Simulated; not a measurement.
**MgB2 (P6/mmm): phonon-mediated transition temperature**

Aim: the phonon-mediated transition temperature of MgB2 (P6/mmm) at ambient pressure, over a range of μ*. The cell shown first is a relaxed one, from steps not shown here.

Main program and level: unnamed code; DFT PBE, scalar-relativistic, plane waves, PseudoDojo norm-conserving pseudopotentials, in the first sound run; inputs show where later runs differ.

**What experiment says.**

“X-ray Photoelectron Spectroscopy Studies of MgB2 for Valence State of Mg” (2004, arxiv:cond-mat/0409654) reports for MgB2, by four-probe resistivity (sintered polycrystalline pellet, slight Mg excess): superconducting transition temperature (Tc at zero resistance) 38.7 K.

This is a report of a sequence of runs, with most program output left out.

### Step 1. The cell after earlier relaxation steps

Symmetry: P6/mmm, No. 191, hexagonal system. The conventional cell has a = 3.078 Å, b = 3.078 Å, c = 3.517 Å, α = 90.00°, β = 90.00°, γ = 120.00°. Nearest to Mg lie 12 B at 2.50 Å. Nearest to B lie 3 B at 1.78 Å and 6 Mg at 2.50 Å. Farther neighbours are not listed.

Structure file:

```cif
data_structure
_symmetry_space_group_name_H-M 'P6/mmm'
_symmetry_Int_Tables_number 191
_cell_length_a 3.0776
_cell_length_b 3.0776
_cell_length_c 3.5170
_cell_angle_alpha 90.000
_cell_angle_beta 90.000
_cell_angle_gamma 120.000
_cell_volume 28.85
loop_
_atom_site_label
_atom_site_type_symbol
_atom_site_symmetry_multiplicity
_atom_site_Wyckoff_symbol
_atom_site_fract_x
_atom_site_fract_y
_atom_site_fract_z
_atom_site_occupancy
Mg1 Mg 1 a 0.00000 0.00000 0.00000 1
B1 B 2 d 0.33333 0.66667 0.50000 1
```

### Step 2. Electron–phonon run: PseudoDojo files

The run that gives the couplings also evaluates McMillan's and Allen and Dynes's formulas and, where asked, the Eliashberg equations, over a range of μ*.

input.yaml reads:

```yaml
crystal:
  lattice:
    - [3.0776247492, 0.0, 0.0]
    - [-1.5388123746, 2.6653012161, 0.0]
    - [0.0, 0.0, 3.5169710788]
  atoms:
    - { symbol: Mg, position: [0.0, 0.0, 0.0] }
    - { symbol: B, position: [0.3333333333, 0.6666666667, 0.5] }
    - { symbol: B, position: [0.6666666667, 0.3333333333, 0.5] }
kpoints:
  mp_grid: { grid: [12, 12, 9] }
hamiltonian:
  xc: pbe
  pseudopotentials: { kind: nc, accuracy: standard }
scf:
  occupations: { method: methfessel_paxton, width: 0.2 }
output:
  eigenvalues: true
phonons:
  method: dfpt
  qmesh: [3, 3, 3]
  temperatures: { t_max: 1000, t_step: 50 }
  qpath:
    path:
      - [[0.0, 0.0, 0.0], [0.5, 0.0, 0.0], [0.33333333, 0.33333333, 0.0], [0.0, 0.0, 0.0], [0.0, 0.0, 0.5], [0.5, 0.0, 0.5], [0.33333333, 0.33333333, 0.5], [0.0, 0.0, 0.5]]
      - [[0.5, 0.0, 0.5], [0.5, 0.0, 0.0]]
    npoints: 6
  electrical_resistivity:
    mesh: [18, 18, 12]
    temperatures: [20.0, 50.0, 80.0, 100.0, 150.0, 200.0, 273.0, 300.0, 400.0, 500.0, 600.0, 800.0]
  superconductivity: { mesh: [18, 18, 12], eliashberg_equations: false }
```

Run with:

```bash
> dft run input.yaml --threads 16 --pin off --max-ram 92160MiB --backend cuda --events-out ev --progress --plain --runs-dir out --max-vram 78GiB
```

Elapsed: 28 s, on 1 × NVIDIA GB200 with 16 threads of Arm Neoverse V2, shared host; peak memory 3.3 GiB.

This step gave:

```yaml
volume_per_atom: 9.616 Å³/atom
metallic_on_mesh: yes
gap_on_the_k_mesh: 0 eV
zero_point_energy: 0.2669 eV/cell
share_of_imaginary_modes_in_the_plain_interpolation_between_solved_wavevectors: 0
highest_frequency_solved_or_plainly_interpolated: 816.3 cm⁻¹
debye_temperature_second_moment: 960 K
resistivity_at_300_k: 6.285 μΩ cm, mean of the axes
coupling_constant_lambda: 0.6505
density_of_states_at_the_fermi_level: 0.3492 states/eV a spin and cell
log_mean_phonon_energy_omega_log: 59.74 meV
transport_coupling_constant_lambda_tr: 0.5773, 0.5773, 0.4133 (xx, yy, zz)
drude_plasma_energy: 7.167, 7.167, 6.865 eV (xx, yy, zz)
resistivity_times_mean_free_path: 8.508, 8.508, 10.71 × 10⁻¹⁶ Ω m² (xx, yy, zz)
second_moment_phonon_energy_omega: 65.16 meV
```

Transition temperatures:

```csv
μ*,McMillan Tc (K),Allen–Dynes Tc (K)
0.08,23.8,24.6
0.1,20,20.6
0.12,16.4,16.9
0.13,14.8,15.2
0.14,13.2,13.5
0.16,10.3,10.5
0.2,5.57,5.69
```

### Step 3. Coupling and resistivity: finite displacements

Finite displacements in a supercell are the other road to force constants and couplings; here with the base functional.

This step: DFT PBE, scalar-relativistic, plane waves, PAW; PAW set soft_1.

input.yaml, as its differences from that of step 2:

```diff
@@ -2,5 +2,5 @@
   lattice:
-    - [3.0776247492, 0.0, 0.0]
-    - [-1.5388123746, 2.6653012161, 0.0]
-    - [0.0, 0.0, 3.5169710788]
+    - [3.07814045, 0.0, 0.0]
+    - [-1.539070225, 2.6657478261, 0.0]
+    - [0.0, 0.0, 3.5147603747]
   atoms:
@@ -13,3 +13,3 @@
   xc: pbe
-  pseudopotentials: { kind: nc, accuracy: standard }
+  pseudopotentials: { kind: paw, paw: { folder: soft_1 } }
 scf:
@@ -19,4 +19,4 @@
 phonons:
-  method: dfpt
-  qmesh: [3, 3, 3]
+  method: fd
+  supercell: [3, 3, 3]
   temperatures: { t_max: 1000, t_step: 50 }
```

The job ended after 28 s (1 × NVIDIA GB200 with 16 threads; peak memory 3.2 GiB).

Numbers from this step:

```yaml
volume_per_atom: 9.614 Å³/atom
zero_point_energy: 0.2665 eV/cell
highest_frequency_solved_or_plainly_interpolated: 814.2 cm⁻¹
debye_temperature_second_moment: 958 K
resistivity_at_300_k: 6.323 μΩ cm, mean of the axes
coupling_constant_lambda: 0.6508
density_of_states_at_the_fermi_level: 0.35 states/eV a spin and cell
log_mean_phonon_energy_omega_log: 59.67 meV
transport_coupling_constant_lambda_tr: 0.5791, 0.5791, 0.4153 (xx, yy, zz)
drude_plasma_energy: 7.17, 7.17, 6.863 eV (xx, yy, zz)
resistivity_times_mean_free_path: 8.491, 8.491, 10.7 × 10⁻¹⁶ Ω m² (xx, yy, zz)
second_moment_phonon_energy_omega: 65.04 meV
```

Transition temperatures:

```csv
μ*,McMillan Tc (K),Allen–Dynes Tc (K)
0.08,23.8,24.6
0.1,20,20.6
0.12,16.4,16.9
0.13,14.8,15.2
0.14,13.2,13.5
0.16,10.3,10.5
0.2,5.58,5.69
```

### Step 4. Electron–phonon run: r2SCAN at its own relaxed cell

The functional sets the lattice constant, the bands and the force constants.

This step: DFT r2SCAN, scalar-relativistic, plane waves, PAW; PAW set soft_1.

input.yaml, as its differences from that of step 3:

```diff
@@ -2,5 +2,5 @@
   lattice:
-    - [3.07814045, 0.0, 0.0]
-    - [-1.539070225, 2.6657478261, 0.0]
-    - [0.0, 0.0, 3.5147603747]
+    - [3.0712717924, 0.0, 0.0]
+    - [-1.5356358962, 2.6597993941, 0.0]
+    - [0.0, 0.0, 3.5071087747]
   atoms:
@@ -12,3 +12,3 @@
 hamiltonian:
-  xc: pbe
+  xc: r2scan
   pseudopotentials: { kind: paw, paw: { folder: soft_1 } }
@@ -19,4 +19,4 @@
 phonons:
-  method: fd
-  supercell: [3, 3, 3]
+  method: dfpt
+  qmesh: [3, 3, 3]
   temperatures: { t_max: 1000, t_step: 50 }
```

It took 1.8 min on 1 × NVIDIA GB200 with 16 threads; peak memory 2.5 GiB; 17 min of CPU time.

This step gave:

```
volume per atom                                   : 9.550 Å³/atom
zero point energy                                 : 0.2719 eV/cell
highest frequency, solved or plainly interpolated : 835.2 cm⁻¹
Debye temperature (second moment)                 : 976 K
resistivity at 300 K                              : 6.375 μΩ cm, mean of the axes
coupling constant λ                               : 0.6876
density of states at the Fermi level              : 0.3226 states/eV a spin and cell
log mean phonon energy ħω_log                     : 60.82 meV
transport coupling constant λ_tr                  : 0.612, 0.612, 0.4315 (xx, yy, zz)
Drude plasma energy                               : 7.282, 7.282, 6.827 eV (xx, yy, zz)
resistivity times mean free path                  : 8.636, 8.636, 11.27 × 10⁻¹⁶ Ω m² (xx, yy, zz)
second-moment phonon energy ħω₂                   : 65.73 meV
```

Transition temperatures:

```csv
μ*,McMillan Tc (K),Allen–Dynes Tc (K)
0.08,27.6,28.6
0.1,23.5,24.3
0.12,19.7,20.3
0.13,17.9,18.4
0.14,16.1,16.6
0.16,12.9,13.2
0.2,7.5,7.67
```

The Eliashberg function α²F has structure finer than the step of the table below, so its rows give means over 5 meV, whole bins alone (the curve runs from 0.405 to 103 meV). Peaks (meV: height): α²F 64.4: 1.33, 68.4: 1.42, 91.1: 0.855; α²F tr 64.4: 0.778, 91.1: 1.28.

The Eliashberg function α²F by phonon energy; means over each step:

```csv
phonon energy (meV),α²F,α²F tr
5,2.0e-4,2.0e-5
10,0.00228,5.4e-4
15,0.00635,0.00271
20,0.0131,0.00847
25,0.0208,0.0157
30,0.0362,0.0313
35,0.0994,0.0954
40,0.0936,0.0731
45,0.0671,0.0441
50,0.171,0.133
55,0.248,0.214
60,0.387,0.273
65,1.10,0.651
70,0.751,0.486
75,0.351,0.341
80,0.263,0.299
85,0.168,0.182
90,0.434,0.600
95,0.119,0.134
100,0.0611,0.0754
```

The Eliashberg function α²F has structure finer than the step of the table below, so its rows give means over 2.5 meV, whole bins alone (the curve runs from 0.405 to 103 meV). Peaks (meV: height): α²F 64.39: 1.33, 68.43: 1.42, 91.11: 0.855; Mg 33.61: 0.0974, 36.04: 0.128, 39.28: 0.128, 48.19: 0.0305; B 64.39: 1.33, 68.43: 1.42, 91.11: 0.848.

Table of Eliashberg function α²F by phonon energy; means over each step:

```csv
phonon energy (meV),α²F,Mg,B
2.5,2.1e-6,0,0
5.0,1.4e-4,6.3e-5,5.9e-5
7.5,7.8e-4,4.2e-4,3.4e-4
10.0,0.00222,0.00126,9.9e-4
12.5,0.00414,0.00235,0.00179
15.0,0.00624,0.00369,0.00255
17.5,0.00923,0.00565,0.00357
20.0,0.0132,0.00839,0.00475
22.5,0.0166,0.0111,0.00550
25.0,0.0204,0.0145,0.00588
27.5,0.0260,0.0201,0.00592
30.0,0.0316,0.0262,0.00539
32.5,0.0739,0.0635,0.0103
35.0,0.0990,0.0826,0.0164
37.5,0.110,0.0904,0.0191
40.0,0.104,0.0762,0.0280
42.5,0.0567,0.0172,0.0394
45.0,0.0637,0.0146,0.0490
47.5,0.110,0.0213,0.0886
50.0,0.165,0.0235,0.142
52.5,0.229,0.0215,0.207
55.0,0.251,0.0203,0.231
57.5,0.246,0.0210,0.225
60.0,0.295,0.0130,0.282
62.5,0.846,0.00448,0.841
65.0,1.17,0.00455,1.16
67.5,1.16,0.00345,1.15
70.0,0.684,0.00294,0.681
72.5,0.403,0.00209,0.401
75.0,0.365,0.00175,0.363
77.5,0.277,0.00119,0.276
80.0,0.275,8.4e-4,0.274
82.5,0.206,6.2e-4,0.205
85.0,0.164,5.5e-4,0.163
87.5,0.173,6.6e-4,0.173
90.0,0.537,0.00306,0.534
92.5,0.344,0.00250,0.342
95.0,0.0993,4.3e-4,0.0989
97.5,0.0671,2.4e-4,0.0668
100.0,0.0711,3.1e-4,0.0709
```

### Step 5. What came out

| Property | Result |
| --- | --- |
| meshes | q 3×3×3, k 12×12×9, scattering 18×18×12 |
| coupling constant λ | 0.688 |
| log mean phonon energy ħω_log | 60.8 meV |
| Allen–Dynes Tc at μ* = 0.1 | 24.3 K |
| Allen–Dynes Tc at μ* = 0.13 | 18.4 K |

In words: In the last run (r2SCAN, q 3×3×3, k 12×12×9, scattering 18×18×12), with λ = 0.69 and ħω_log = 60.8 meV, Tc at μ* = 0.13 is 18 K by McMillan's formula and 18 K by Allen and Dynes's. Raising μ* from 0.10 to 0.16 lowers the Allen–Dynes value from 24 to 13 K. By the run's own test λ is not converged in the fine mesh: it moves by 4 % between the two finest. The run's transport test calls it not converged in the mesh; ρ(300 K) moves by 9 % in the component that moves most. λ of these runs moves by 4 to 4 % between their two finest meshes, and Tc by more, so small gaps between the runs or to the measured value rank nothing. Over the runs, λ takes the values 0.650, 0.651 and 0.688, in the order shown. μ* is a typed number, phonons are harmonic, and spin fluctuations are left out; at μ* = 0.13 McMillan's formula turns 1 % in λ into about 3.0 % in Tc.

Computed beside measured:

```
                                                   quantity  measured  Allen–Dynes, PBE, q 3×3×3, fine 18×18×12, PseudoDojo files  Allen–Dynes, PBE, q 3×3×3, fine 18×18×12, displacements  Allen–Dynes, r2SCAN, q 3×3×3, fine 18×18×12
superconducting transition temperature (μ* = 0.13) (kelvin)      38.7                                             15.20 (-60.7 %)                                          15.20 (-60.7 %)                              18.40 (-52.5 %)
```

Measured values from arxiv:cond-mat/0409654 (2004).

**Verdict.** For the superconducting transition temperature, of the levels listed nearest comes Allen–Dynes, r2SCAN, q 3×3×3, fine 18×18×12 (-52.5 %, a clear miss) and farthest Allen–Dynes, PBE, q 3×3×3, fine 18×18×12, PseudoDojo files (-60.7 %, a clear miss). Limits of convergence are named above.

[Logs are printed without paths, hosts, clocks, repeated set-up lines and the standing remarks that a program may print on its own settings, such as how far it seeks lower states.]

[Hosts, paths, dates, database ids (printed as entryN), source tags and the programs' standing remarks are cut or masked in the printed files.]
